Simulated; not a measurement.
# Collinear magnetic orders of GdGe2Rh2

A self-consistent run ends on one state, which hangs on the start. Several orders of GdGe2Rh2 are therefore started and their energies compared.

Main program and level: unnamed code; PBEsol with U = 6 eV on Gd f; plane-wave spin-polarised DFT, collinear, default PAW files, self-consistent single point.

**1. Starting point**

The structure is tetragonal, space group I4/mmm (No. 139). The conventional cell has a = 4.121 Å, b = 4.121 Å, c = 10.366 Å, α = 90.00°, β = 90.00°, γ = 90.00°. Nearest to Gd lie 8 Ge at 3.18 Å and 8 Rh at 3.31 Å. Ge has 4 Rh at 2.45 Å and 1 Ge at 2.54 Å and 4 Gd at 3.18 Å nearest. Nearest to Rh lie 4 Ge at 2.45 Å and 4 Rh at 2.91 Å and 4 Gd at 3.31 Å. Farther neighbours are not listed.

**2. Run 1 (ferro +)**

The density is converged from the given moments; the state reached depends on that start.

All moments start parallel, the simplest order.

File input.yaml:

```yaml
crystal:
  lattice:
    - [-2.06055207, 2.06055207, 5.18318019]
    - [2.06055207, -2.06055207, 5.18318019]
    - [2.06055207, 2.06055207, -5.18318019]
  atoms:
    - { symbol: Gd, position: [0.0, 0.0, 0.0], spin: 7.0 }
    - { symbol: Ge, position: [0.62270181, 0.62270181, 0.0] }
    - { symbol: Ge, position: [0.37729819, 0.37729819, 0.0] }
    - { symbol: Rh, position: [0.75, 0.25, 0.5] }
    - { symbol: Rh, position: [0.25, 0.75, 0.5] }
magnetization:
  spin_polarized: true
kpoints:
  mp_grid: { grid: [14, 14, 14] }
hamiltonian:
  xc: pbesol
  hubbard:
    sites: [{ species: Gd, l: f, u_eff: 6.0 }]
    projectors: ortho-atomic
scf:
  occupations: { method: fermi_dirac, width: 0.1 }
  lower_state_search: "off"
checkpoint:
  write: ground.run
  compress: false
  write_wavefunctions: false
  write_every: 100000
```

Launch:

```bash
$ dft run input.yaml --threads 4 --pin off --max-ram 8192MiB --backend cpu --events-out ev --progress --plain --runs-dir out
```

Then come: run 2 (antiferro q=(0,0,1/2) +−); run 3 (antiferro q=(1/2,1/2,1/2) +−); order 4, typed as antiferro q=(0,1/2,0) +−; the states side by side; check by the couplings. Settings of the main run: cutoff 420 eV, 14×14×14 k-mesh, Fermi-Dirac occupations, smearing width 0.1 eV, search for lower states off, start orbitals atoms, PAW set soft 2.

In doubt: couplings from runs with rigid moments are approximate, which bears on exchange couplings and what follows from them.

**Question.** What will these runs give for the largest site moment in that state?

Of the runs that finished, the antiferromagnetic state from the start «antiferro q=(1/2,1/2,1/2) +−» lies lowest, with moments up to 7.13 μB, 4.5 meV a magnetic atom below the next, another antiferromagnetic state. The moments on Gd change by no more than 1 % between the orders, so they keep their size. The couplings rank the orders as the self-consistent runs do; the largest miss is 2.65 meV, on an order at 10.2 meV.

```
lowest state found                : antiferromagnetic (started as antiferro q=(1/2,1/2,1/2) +−)
largest site moment in that state : 7.13 μB
net moment a cell in that state   : 0 μB
next state                        : antiferromagnetic, 4.46 meV a magnetic atom higher
```

These are free energies at a smearing of 0.1 eV; extrapolated to zero width the step to the next state is 5.27 meV a magnetic atom.

Wall times in the study that this comes from, which may hold more runs than are used here (PBEsol+U, spin-polarised, GdGe2Rh2, cutoff 420 eV), all on 4 threads of Arm Neoverse V1, shared host:

| run | atoms | k-mesh | wall time |
| --- | --- | --- | --- |
| SCF | 5 | 14×14×14 | 58 s |
| SCF | 10 | 14×14×7 | 2.1 min |
| SCF | 10 | 7×14×14 | 85 s |
| SCF | 10 | 14×7×14 | 3.6 min |
| SCF, exchange couplings and bands, from a saved state | 10 | 7×14×14 | 15 min |

Each time is that of one step. Some steps read the files of earlier runs, which need not all be listed here.

[Logs and program files are shortened in this print: banners, set-up blocks, solver, clock and traceback lines can be left out without a mark of their own.]

[Logs are printed without paths, hosts, clocks, repeated set-up lines and the standing remarks that a program may print on its own settings, such as how far it seeks lower states.]

[Hosts, paths, dates, database ids (printed as entryN), source tags and the programs' standing remarks are cut or masked in the printed files.]

[Where a cell is said to come from a database of computed structures, the database is the Materials Project.]
